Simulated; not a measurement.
# Cost against accuracy in the optics of TiSe2 (model structure), part 2 of 2

How far do the settings move the optical read-outs of TiSe2 (model structure)? The cell was made here by substitution or stacking, whether or not such a phase is known.

DFT, PBE, plane-wave PAW, default files, scalar-relativistic, independent-particle optical response without local fields.

So far. Step 4 (Functional LDA): The strongest peak goes from 1.17 to 1.12 eV, at about the same cost.

## Step 7: Uniaxial strain, x -4.0 %

How does the response follow a deformation of the cell?

Contents of input.yaml:

```yaml
crystal:
  lattice:
    - [3.3981151382, -8.87411e-05, 0.0]
    - [1.6991134557, 3.0654393428, 0.0]
    - [0.0, 0.0, 18.1]
  atoms:
    - { symbol: Se, position: [0.3329384379, 0.3329384379, 0.5855519987] }
    - { symbol: Se, position: [0.6662673709, 0.6662673709, 0.4144480013] }
    - { symbol: Ti, position: [-0.0003804089, -0.0003804089, 0.5000005847] }
kpoints:
  mp_grid: { grid: [12, 12, 1] }
scf:
  occupations: { method: fermi_dirac, width: 0.05 }
hamiltonian:
  xc: pbe
  pseudopotentials: { kind: paw }
output:
  optics:
    e_range: [0, 12]
    de: 0.05
    sigma: 0.1
    drude_damping: 0.03
    nscf_kmesh: { grid: [22, 22, 1] }
    bands: { spectra_wanted_up_to: 12 }
```

Command:

```sh
> dft run input.yaml --threads 4 --pin off --max-ram 8192MiB --backend cpu --events-out ev --progress --plain --runs-dir out
```

Numbers of over 12 decimals in the logs are rounded to 6 here.

Log:

```text
[...]
Crystal: 3 atoms, lattice volume = 188.545 Å³
Basis set: ecut = 420 eV, 3671 PW (Γ)
Bands: 27, of which v1, the nominal top of the filled ones, is band 22 counted from 1 (21 counted from 0)
[...]
k-points: 74 of 144 (time reversal used)
[...]
SCF 1 converged in 9 iterations: F = -13441.145549 eV  dr2 = 4.76e-12
[...]
SCF converged after 9 iterations
Free energy (F): -13441.145549 eV
[...]
Fermi energy:    -0.163468 eV
[...]
(head of the table of spectra)
# intraband_term = drude
# n_periodic_directions = 2
[...]
# eps1_interband_at_0_completed(xx yy zz) = 26.230816 21.730810 3.883809
# k_sum = mesh_cells
# eps2_relative_error = 0.0010
# drude_weight_relative_error = 0.0050
# eps1_interband_at_0_relative_error = 0.0068
# f_sum_interband_n_eff(xx yy zz) = 18.430225 18.497391 19.044990
# f_sum_interband_n_eff_momentum_only(xx yy zz) = 16.324658 16.416541 16.928921
# fermi_ev = -0.127000
# fermi_mp_grid = 22 22 1
# fermi_mp_shift = 0 0 0
# occupation_method = fermi_dirac
# smearing_width_ev = 5e-2
# drude_damping_ev = 3e-2
[...]
# drude_plasma_energy_ev(xx yy zz) = 2.019870 1.801372 0.000000
# f_sum_intraband_n_eff(xx yy zz) = 0.557889 0.443719 0.000000
# f_sum_n_eff(xx yy zz) = 18.988115 18.941110 19.044990 of n_electrons = 44.000000
```

Elapsed: 89 s, on 4 threads of Intel Xeon 6975P-C (Granite Rapids), shared host; peak memory 4.4 GiB; 5.8 min of CPU time.

This step gave:

| Quantity | Value |
| --- | --- |
| strongest absorbance peak | 3.842 eV |
| peak absorbance | 18.52 % |
| bands summed | 57 |
| spectra valid up to | 17.92 eV |
| program's estimate of the k-sum error in Im epsilon | 0.1 % |

The atoms keep their fractional positions in the strained cell; they aren't relaxed.

The strongest peak, at 1.17 eV before, now lies at 3.84 eV, at 1.8 times the base run's time.

## Step 8: Spin-orbit coupling

Does spin-orbit coupling matter here? It needs spinor wave functions, so it costs several times more.

This step: DFT, PBE, plane-wave PAW, default files, with spin-orbit coupling, independent-particle optical response without local fields.

Contents of input.yaml:

```yaml
crystal:
  lattice:
    - [3.539703269, -8.87411e-05, 0.0]
    - [1.7699098497, 3.0654393428, 0.0]
    - [0.0, 0.0, 18.1]
  atoms:
    - { symbol: Se, position: [0.3329384379, 0.3329384379, 0.5855519987] }
    - { symbol: Se, position: [0.6662673709, 0.6662673709, 0.4144480013] }
    - { symbol: Ti, position: [-0.0003804089, -0.0003804089, 0.5000005847] }
kpoints:
  mp_grid: { grid: [11, 11, 1] }
scf:
  occupations: { method: fermi_dirac, width: 0.05 }
hamiltonian:
  xc: pbe
  pseudopotentials: { kind: paw_fr }
magnetization:
  noncollinear: true
  spin_orbit: true
output:
  optics:
    e_range: [0, 12]
    de: 0.05
    sigma: 0.1
    drude_damping: 0.03
    nscf_kmesh: { grid: [21, 21, 1] }
    bands: { spectra_wanted_up_to: 12 }
```

Log:

```text
[...]
Crystal: 3 atoms, lattice volume = 196.401 Å³
Basis set: ecut = 420 eV, 3775 PW (Γ)
Bands: 54, of which v1, the nominal top of the filled ones, is band 44 counted from 1 (43 counted from 0)
[...]
k-points: 36 of 121 (time reversal used)
[...]
SCF 1 converged in 12 iterations: F = -13441.595439 eV  dr2 = 8.77e-13
[...]
SCF converged after 12 iterations
Magnetization: |M| = 0.0000 μB,  M = (+0.0000, +0.0000, +0.0000) μB
[...]
Free energy (F): -13441.595439 eV
[...]
Fermi energy:    -0.405944 eV
[...]
(head of the table of spectra)
# intraband_term = drude
# n_periodic_directions = 2
[...]
# eps1_interband_at_0_completed(xx yy zz) = 17.019264 17.021894 3.838999
# k_sum = mesh_cells
# eps2_relative_error = 0.0015
# drude_weight_relative_error = 0.0100
# eps1_interband_at_0_relative_error = 0.0037
# f_sum_interband_n_eff(xx yy zz) = 18.548942 18.549650 18.987933
# f_sum_interband_n_eff_momentum_only(xx yy zz) = 16.502367 16.502620 16.909103
# fermi_ev = -0.372451
# fermi_mp_grid = 21 21 1
# fermi_mp_shift = 0 0 0
# occupation_method = fermi_dirac
# smearing_width_ev = 5e-2
# drude_damping_ev = 3e-2
[...]
# drude_plasma_energy_ev(xx yy zz) = 1.564322 1.564147 0.000000
# f_sum_intraband_n_eff(xx yy zz) = 0.348564 0.348486 0.000000
# f_sum_n_eff(xx yy zz) = 18.897505 18.898136 18.987933 of n_electrons = 44.000000
```

It took 7.3 min on 4 threads; peak memory 6.4 GiB; 24 min of CPU time.

Read-outs, printed or worked out from the files:

| Quantity | Value |
| --- | --- |
| strongest absorbance peak | 1.141 eV |
| peak absorbance | 17.95 % |
| bands summed | 115 |
| spectra valid up to | 17.79 eV |
| program's estimate of the k-sum error in Im epsilon | 0.15 % |
| electrons in the f-sum | 18.90 |

The absorbance of the free sheet has structure finer than the step of the table below, so its rows give means over 0.25 eV, whole bins alone (the curve runs from 0.3 to 12 eV). Peaks (eV: height): base run 1.150: 18.3, 3.550: 17.6, 4.700: 13.3, 5.300: 10.1, 7.450: 8.49, 9.500: 15.8, 11.850: 10.8; spin-orbit coupling 1.150: 17.9, 3.600: 17.7, 4.650: 13.1, 5.300: 9.84, 7.450: 8.44, 9.500: 15.7, 11.900: 10.9.

The runs together. The absorbance of the free sheet by photon energy; means over each step:

```csv
photon energy (eV),base run (%),spin-orbit coupling (%)
0.50,1.39,1.59
0.75,4.40,4.48
1.00,9.88,10.8
1.25,14.8,13.2
1.50,6.40,6.54
1.75,3.75,4.13
2.00,2.96,3.27
2.25,3.55,3.75
2.50,6.17,6.12
2.75,5.66,5.60
3.00,5.59,5.82
3.25,8.98,9.34
3.50,15.5,14.9
3.75,14.7,14.4
4.00,11.4,11.5
4.25,11.7,11.5
4.50,12.0,12.4
4.75,12.1,11.5
5.00,8.64,8.91
5.25,9.16,9.01
5.50,6.50,6.74
5.75,4.70,4.87
6.00,3.88,3.74
6.25,4.26,4.24
6.50,2.40,2.53
6.75,2.91,3.02
7.00,4.13,4.16
7.25,6.66,6.51
7.50,8.04,8.10
7.75,6.46,6.51
8.00,8.99,9.11
8.25,9.53,9.29
8.50,9.52,9.66
8.75,11.1,11.1
9.00,12.2,12.1
9.25,12.4,12.5
9.50,15.2,15.1
9.75,13.5,13.3
10.00,12.7,12.9
10.25,13.0,12.7
10.50,10.7,10.7
10.75,9.88,10.00
11.00,9.84,9.78
11.25,9.52,9.42
11.50,8.05,8.20
11.75,9.39,9.34
```

The strongest peak goes from 1.17 to 1.14 eV, at 9.1 times the base run's time.

## Step 9: Outcome

```yaml
strongest_absorbance_peak: 1.17 eV
peak_absorbance: 18.6 %
```

**Reading.** In the base run the highest peak of the absorbance, the carriers’ rise at the lowest energies apart, is 18.6 % of normally incident light, at 1.17 eV (E ∥ x, up to 12 eV). The carriers' damping of 0.03 eV is typed, not computed; it shapes the response at the lowest energies. The run has no spin polarisation; magnetic order or correlation, untested here, could change the spectrum. In the base run the cell is 18.1 Å high, and the in-plane polarisability is (ε − 1) times that height over 4π; a run in another cell uses its own height. The Fermi-Dirac width of 0.05 eV acts as an electron temperature of 580 K in the carriers' term.

[Logs are printed without paths, hosts, clocks, repeated set-up lines and the standing remarks that a program may print on its own settings, such as how far it seeks lower states.]

[Hosts, paths, dates, database ids (printed as entryN), source tags and the programs' standing remarks are cut or masked in the printed files.]
